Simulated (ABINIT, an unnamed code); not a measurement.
## BAs (F-43m): elastic constants by linear response

Wanted: the second derivatives of the energy of BAs (F-43m) by strain, field and displacement.

Main program and level: ABINIT 10.8.3; DFT LDA, scalar-relativistic, plane waves, PseudoDojo norm-conserving pseudopotentials.

Most raw output is cut from this account.

### 1. Set-up

The structure is cubic, space group F-43m (No. 216). Conventional cell: a = 4.777 Å, b = 4.777 Å, c = 4.777 Å, α = 90.00°, β = 90.00°, γ = 90.00°. Nearest to B lie 4 As at 2.07 Å. Nearest to As lie 4 B at 2.07 Å. Farther neighbours are not listed.

Structure file:

```cif
data_structure
_symmetry_space_group_name_H-M 'P 1'
_symmetry_Int_Tables_number 1
_cell_length_a 3.3778
_cell_length_b 3.3778
_cell_length_c 3.3778
_cell_angle_alpha 60.000
_cell_angle_beta 60.000
_cell_angle_gamma 60.000
_cell_volume 27.25
loop_
_atom_site_label
_atom_site_type_symbol
_atom_site_fract_x
_atom_site_fract_y
_atom_site_fract_z
_atom_site_occupancy
B1 B 0.00000 0.00000 0.00000 1
As2 As 0.25000 0.25000 0.25000 1
```

### 2. A probe with smearing

A first run with smearing and empty bands tells whether the crystal has a gap, which decides between fixed occupations and smearing later on.

probe.abi reads:

```
# ground state
tolvrs 1.0d-08
prtden 1
prtwf 1

# basis, mesh and filling
ecut 42.0
ecutsm 3.0
ngkpt 6 6 6
nshiftk 1
shiftk 0.0 0.0 0.0
istwfk *1
occopt 7
tsmear 0.005
nband 15
nstep 100
diemac 9.0
prtebands 0
prtgsr 0
useylm 1

# cell and atoms
acell 3*1.0 Angstrom
rprim 
    -2.3885 0.0 2.3885
    0.0 2.3885 2.3885
    -2.3885 2.3885 0.0
ntypat 2
znucl 5 33
natom 2
typat 1 2
xred 
    0.0 0.0 0.0
    0.25 0.25 0.25
pp_dirpath "./pseudo"
pseudos "B.upf, As.upf"
```

The run is started by

```sh
$ OMP_NUM_THREADS=1 mpirun -n 8 abinit probe.abi > probe.log
```

Numbers from this step:

- volume per atom: 13.63 Å³
- pressure: -3.894 GPa
- gap on the k-mesh: 1.239 eV

A gap of 1.2 eV opens on this mesh, so the crystal is taken as an insulator.

### 3. Relaxation

The harmonic expansion needs vanishing forces, and a free crystal bears no stress, so cell and atoms are brought to rest. Stress is more sensitive to the basis than forces are: the last 3 Ha under the cutoff are smoothed with ecutsm.

relax.abi reads:

```
# relaxation
ionmov 2
optcell 2
dilatmx 1.08
ntime 40
tolmxf 1.0d-05
tolvrs 1.0d-14
prtwf 0
prtden 0
chksymtnons 0

# basis, mesh and filling
ecut 42.0
ecutsm 3.0
ngkpt 10 10 10
nshiftk 1
shiftk 0.0 0.0 0.0
istwfk *1
occopt 1
nband 9
nstep 100
diemac 9.0
prtebands 0
prtgsr 0
useylm 1

# cell and atoms
acell 3*1.0 Angstrom
rprim 
    -2.3885 0.0 2.3885
    0.0 2.3885 2.3885
    -2.3885 2.3885 0.0
ntypat 2
znucl 5 33
natom 2
typat 1 2
xred 
    0.0 0.0 0.0
    0.25 0.25 0.25
pp_dirpath "./pseudo"
pseudos "B.upf, As.upf"
```

The run is started by

```sh
$ OMP_NUM_THREADS=1 mpirun -n 8 abinit relax.abi > relax.log
```

The steps of the relaxation:

| step | energy less that of the first step (eV) | largest force (eV/Å) | volume (Å³) |
| --- | --- | --- | --- |
| 1 | 0.0000 | 0.0000 | 27.25 |
| 2 | -0.0064 | 0.0000 | 26.93 |
| 3 | -0.0096 | 0.0000 | 26.48 |
| 4 | -0.0096 | 0.0000 | 26.49 |

| conventional cell, symmetrised | before | after | change |
| --- | --- | --- | --- |
| a (Å) | 4.777 | 4.732 | -0.9 % |
| b (Å) | 4.777 | 4.732 | -0.9 % |
| c (Å) | 4.777 | 4.732 | -0.9 % |
| volume (Å³/atom) | 13.63 | 13.25 | -2.8 % |

Final coordinates:

```xyz
2
Lattice="-2.3660 0.0000 2.3660 0.0000 2.3660 2.3660 -2.3660 2.3660 0.0000" Properties=species:S:1:pos:R:3 pbc="T T T"
B     0.0000    0.0000    0.0000
As   -1.1830    1.1830    1.1830
```

This step gave:

| Item | Value |
| --- | --- |
| volume per atom | 13.25 Å³ |
| pressure | -0.001678 GPa |

The volume changes by -2.8 % in this run and stands -2.8 % from the first cell.

### 4. Ground state

The response is built on these wavefunctions, so the potential is converged far more tightly than an energy would need. The mesh is shifted off Γ, since shifted meshes converge sums over the zone faster. ecutsm smooths the kinetic energy at the cutoff, which the strain response needs since the basis changes with the cell.

gs.abi reads:

```
# ground state
tolvrs 1.0d-16
prtden 1
prtwf 1

# basis, mesh and filling
ecut 42.0
ecutsm 3.0
ngkpt 8 8 8
nshiftk 4
shiftk 
    0.5 0.5 0.5
    0.5 0.0 0.0
    0.0 0.5 0.0
    0.0 0.0 0.5
istwfk *1
occopt 1
nband 9
nstep 100
diemac 9.0
prtebands 0
prtgsr 0
useylm 1

# cell and atoms
acell 3*1.0 Angstrom
rprim 
    -2.366049021 0.0 2.366049021
    0.0 2.366049021 2.366049021
    -2.366049021 2.366049021 0.0
ntypat 2
znucl 5 33
natom 2
typat 1 2
xred 
    0.0 0.0 0.0
    0.25 0.25 0.25
pp_dirpath "./pseudo"
pseudos "B.upf, As.upf"
```

The run is started by

```sh
$ OMP_NUM_THREADS=1 mpirun -n 8 abinit gs.abi > gs.log
```

This step gave:

* pressure: -6.78e-4 GPa

The cell stands at -6.8e-4 GPa, close enough for phonons.

### 5. Empty bands

Empty bands on the ground state's density check that the gap assumed so far is there in this cell.

gap.abi reads:

```
# empty bands on the ground state's density
iscf -2
getden_filepath "gso_DEN"
tolwfr 1.0d-12
nbdbuf 2
prtwf 0

# basis, mesh and filling
ecut 42.0
ecutsm 3.0
ngkpt 12 12 12
nshiftk 1
shiftk 0.0 0.0 0.0
istwfk *1
occopt 1
nband 13
nstep 100
diemac 9.0
prtebands 0
prtgsr 0
useylm 1

# cell and atoms
acell 3*1.0 Angstrom
rprim 
    -2.366049021 0.0 2.366049021
    0.0 2.366049021 2.366049021
    -2.366049021 2.366049021 0.0
ntypat 2
znucl 5 33
natom 2
typat 1 2
xred 
    0.0 0.0 0.0
    0.25 0.25 0.25
pp_dirpath "./pseudo"
pseudos "B.upf, As.upf"
```

The run is started by

```sh
$ OMP_NUM_THREADS=1 mpirun -n 8 abinit gap.abi > gap.log
```

Read from the output:

- gap on the k-mesh: 1.122 eV

In this cell the gap on the mesh is 1.1 eV, indirect (smallest direct 3.3 eV), so fixed occupations hold.

### 6. Linear response at Γ

The derivative of the wavefunctions by k comes first, since the response to a field is built on it; then the field and the displacements that symmetry doesn't supply are solved at q = 0. Strain perturbations add the elastic and piezoelectric tensors.

It reads the wavefunctions written in step 4.

dfpt_gamma.abi reads:

```
ndtset 2

# common to the responses
getwfk_filepath "gso_WFK"
kptopt 2
nqpt 1
qpt 0.0 0.0 0.0
asr 0
chneut 0

# d/dk
rfelfd1 2
rfdir1 1 1 1
iscf1 -3
tolwfr1 1.0d-20

# displacements, field, strain
rfphon2 1
rfatpol2 1 2
rfdir2 1 1 1
rfelfd2 3
getddk2 1
rfstrs2 3
tolvrs2 1.0d-10
prtwf2 0

# basis, mesh and filling
ecut 42.0
ecutsm 3.0
ngkpt 8 8 8
nshiftk 4
shiftk 
    0.5 0.5 0.5
    0.5 0.0 0.0
    0.0 0.5 0.0
    0.0 0.0 0.5
istwfk *1
occopt 1
nband 9
nstep 100
diemac 9.0
prtebands 0
prtgsr 0
useylm 1

# cell and atoms
acell 3*1.0 Angstrom
rprim 
    -2.366049021 0.0 2.366049021
    0.0 2.366049021 2.366049021
    -2.366049021 2.366049021 0.0
ntypat 2
znucl 5 33
natom 2
typat 1 2
xred 
    0.0 0.0 0.0
    0.25 0.25 0.25
pp_dirpath "./pseudo"
pseudos "B.upf, As.upf"
```

The run is started by

```sh
$ OMP_NUM_THREADS=1 mpirun -n 8 abinit dfpt_gamma.abi > dfpt_gamma.log
```

Numbers from this step:

```
miss of the charge sum rule                                       : 2.69e-5 e
largest acoustic frequency at the zone centre before the sum rule : 1.29 cm⁻¹
highest optical zone-centre mode (no LO-TO term)                  : 700.4 cm⁻¹
lowest optical zone-centre mode                                   : 700.4 cm⁻¹
mean high-frequency dielectric constant                           : 9.601
largest Born charge in size (third of the trace)                  : 0.5382 e
```

Born charge (rows field, columns displacement), before the sum rule (e), principal values of the symmetric part by kind of site:

| atom | atoms with these values | low | middle | high | mean |
| --- | --- | --- | --- | --- | --- |
| B1 | 1 | -0.5381 | -0.5381 | -0.5381 | -0.5381 |
| As2 | 1 | 0.5382 | 0.5382 | 0.5382 | 0.5382 |

In full for As2:

```
0.5382 0.0000 0.0000
0.0000 0.5382 0.0000
0.0000 0.0000 0.5382
```

High-frequency dielectric tensor:

```
9.60 0.00 0.00
0.00 9.60 0.00
0.00 0.00 9.60
```

The acoustic modes at Γ come out as far as 1.3 cm⁻¹ from zero, where they should vanish, a small numerical error; the Born charges miss their sum rule by 2.7e-5 e, which is good.

### 7. Zone-centre analysis

anaddb reads the merged derivatives, imposes the acoustic sum rule and charge neutrality, and adds the LO-TO term along chosen directions. Relaxed-ion constants follow from the clamped ones, the internal strain and the force constants.

anaddb.abi reads:

```
ddb_filepath "gamma_DDB"
output_file "anaddb.abo"
outdata_prefix "anaddb"
asr 1
chneut 1
enunit 2
eivec 1
nph1l 1
qph1l 0.0 0.0 0.0 1.0
dieflag 3
nph2l 3
qph2l 
    1.0 0.0 0.0 0.0
    0.0 0.0 1.0 0.0
    1.0 1.0 1.0 0.0
elaflag 3
instrflag 1
piezoflag 3
```

mrgddb.in reads:

```
gamma_DDB
merged
2
dfpt_gammao_DS2_DDB
gso_DDB
```

The run is started by

```sh
$ mrgddb < mrgddb.in > mrgddb.log
$ OMP_NUM_THREADS=1 anaddb anaddb.abi > anaddb.log
```

This step gave:

| Item | Value |
| --- | --- |
| miss of the charge sum rule | 2.70e-5 e |
| mean static dielectric constant | 9.717 |
| highest mode moved by the LO-TO term | 704.6 cm⁻¹ |

No LO-TO term; unit eigenvectors of the mass-weighted matrix, from anaddb's displacements. Modes at Γ, with each element's share of the kinetic energy:

| mode | frequency (cm⁻¹) | symmetry | B % | As % |
| --- | --- | --- | --- | --- |
| 1 | 0.0 | acoustic | 13 | 87 |
| 2 | 0.0 | acoustic | 13 | 87 |
| 3 | 0.0 | acoustic | 13 | 87 |
| 4 | 700.4 | T2 | 87 | 13 |
| 5 | 700.4 | T2 | 87 | 13 |
| 6 | 700.4 | T2 | 87 | 13 |

Displacements in mode 4 (700.4 cm⁻¹), the largest set to 1:
```
B1   0.00  0.00 -1.00
As2  0.00  0.00  0.14
```

Trace of the oscillator strength, degenerate modes summed. Infrared lines, with heights relative to the strongest:

| position (cm⁻¹) | lines merged | IR intensity, relative |
| --- | --- | --- |
| 700 | 3 | 100 |

Static dielectric tensor (ions relaxed, fixed cell):

```
9.72 0.00 0.00
0.00 9.72 0.00
0.00 0.00 9.72
```

C, clamped ions (GPa):

```
289.5  75.3  75.3   0.0   0.0   0.0
 75.3 289.5  75.3   0.0   0.0   0.0
 75.3  75.3 289.5   0.0   0.0   0.0
  0.0   0.0   0.0 177.2   0.0   0.0
  0.0   0.0   0.0   0.0 177.2   0.0
  0.0   0.0   0.0   0.0   0.0 177.2
```

C, relaxed ions (GPa):

```
289.5  75.3  75.3   0.0   0.0   0.0
 75.3 289.5  75.3   0.0   0.0   0.0
 75.3  75.3 289.5   0.0   0.0   0.0
  0.0   0.0   0.0 156.1   0.0   0.0
  0.0   0.0   0.0   0.0 156.1   0.0
  0.0   0.0   0.0   0.0   0.0 156.1
```

Piezoelectric e, clamped ions (C/m²). Tensor:

| field along | xx | yy | zz | yz | xz | xy |
| --- | --- | --- | --- | --- | --- | --- |
| x | 0 | 0 | 0 | -0.0058 | 0 | 0 |
| y | 0 | 0 | 0 | 0 | -0.0058 | 0 |
| z | 0 | 0 | 0 | 0 | 0 | -0.0058 |

Piezoelectric e, relaxed ions (C/m²). Tensor:

| field along | xx | yy | zz | yz | xz | xy |
| --- | --- | --- | --- | --- | --- | --- |
| x | 0 | 0 | 0 | 0.1412 | 0 | 0 |
| y | 0 | 0 | 0 | 0 | 0.1412 | 0 |
| z | 0 | 0 | 0 | 0 | 0 | 0.1412 |

The rule moves no optical mode by more than 0.1 cm⁻¹.

### 8. Finite strains in the unnamed code

Finite strains of the cell give the same constants by another road.

This step: DFT LDA, scalar-relativistic, plane waves, PseudoDojo norm-conserving pseudopotentials (unnamed code).

input.yaml reads:

```yaml
crystal:
  lattice:
    - [-2.3660490213, 0.0, 2.3660490213]
    - [0.0, 2.3660490213, 2.3660490213]
    - [-2.3660490213, 2.3660490213, 0.0]
  atoms:
    - { symbol: B, position: [0.0, 0.0, 0.0] }
    - { symbol: As, position: [0.25, 0.25, 0.25] }
kpoints:
  mp_grid: { grid: [12, 12, 12] }
hamiltonian:
  xc: lda
  pseudopotentials: { kind: nc, accuracy: standard }
scf:
  occupations: { method: fixed }
output:
  forces: true
  stress: true
  eigenvalues: true
basis:
  ecutwfc: 1142.878
elastic:
  mode: relaxed_ion
```

The run is started by

```sh
$ dft run input.yaml --threads 8 --pin off --max-ram 16384MiB --backend cpu --events-out ev --progress --plain --runs-dir out
```

Elapsed: 58 s, on 8 threads; peak memory 0.7 GiB; 7.5 min of CPU time.

This step gave:

```
pressure : 0.001417 GPa
```

The Voigt bulk modulus by finite strains is 146.7 GPa.

### 9. The two compared

The two runs side by side. Further quantities:

| quantity | ABINIT | unnamed code |
| --- | --- | --- |
| C11 (GPa) | 289.5 | 289.5 |
| C12 (GPa) | 75.27 | 75.31 |
| C13 (GPa) | 75.27 | 75.31 |
| C22 (GPa) | 289.5 | 289.5 |
| C23 (GPa) | 75.27 | 75.31 |
| C33 (GPa) | 289.5 | 289.5 |
| C44 (GPa) | 156.1 | 156.1 |
| C55 (GPa) | 156.1 | 156.1 |
| C66 (GPa) | 156.1 | 156.1 |

### 10. Summary of results

* space group after relaxation: F-43m
* volume per atom: 13.2 Å³
* highest optical zone-centre mode (no LO-TO term): 700.4 cm⁻¹
* highest mode moved by the LO-TO term: 704.6 cm⁻¹
* mean high-frequency dielectric constant: 9.60
* largest Born charge in size (third of the trace): 0.538 e
* mean static dielectric constant: 9.72
* C11, C33, C44, C12 (relaxed ions): 289.5, 289.5, 156.1, 75.27 GPa
* imaginary optical modes at the zone centre (no q mesh in this session): none

What this shows: BAs (F-43m) has a bulk modulus of 146.7 GPa (Voigt mean, relaxed ions). Its largest piezoelectric constant is 0.14 C/m² in size. At the LDA level the optical modes of BAs (F-43m) at the zone centre (no LO-TO term) lie at 700 cm⁻¹. Along the directions run, the highest mode that the macroscopic field moves lies at 705 cm⁻¹. Lattice motion raises the mean dielectric constant from 9.601 to 9.717. Letting the ions relax under strain lowers the stiffness by up to 21 GPa. Strain response and finite strains agree within 0.0 % of the largest constant. The Lyddane-Sachs-Teller relation holds: (ωLO/ωTO)² is 1.01 and ε₀/ε∞ is 1.01. These are harmonic frequencies at zero temperature: anharmonic shifts and linewidths and thermal expansion are left out.

[Host names and launcher messages were left out of these logs when they were recorded.]

[Logs are printed without paths, hosts, clocks, repeated set-up lines and the standing remarks that a program may print on its own settings, such as how far it seeks lower states.]

[Hosts, paths, dates, database ids (printed as entryN), source tags and the programs' standing remarks are cut or masked in the printed files.]
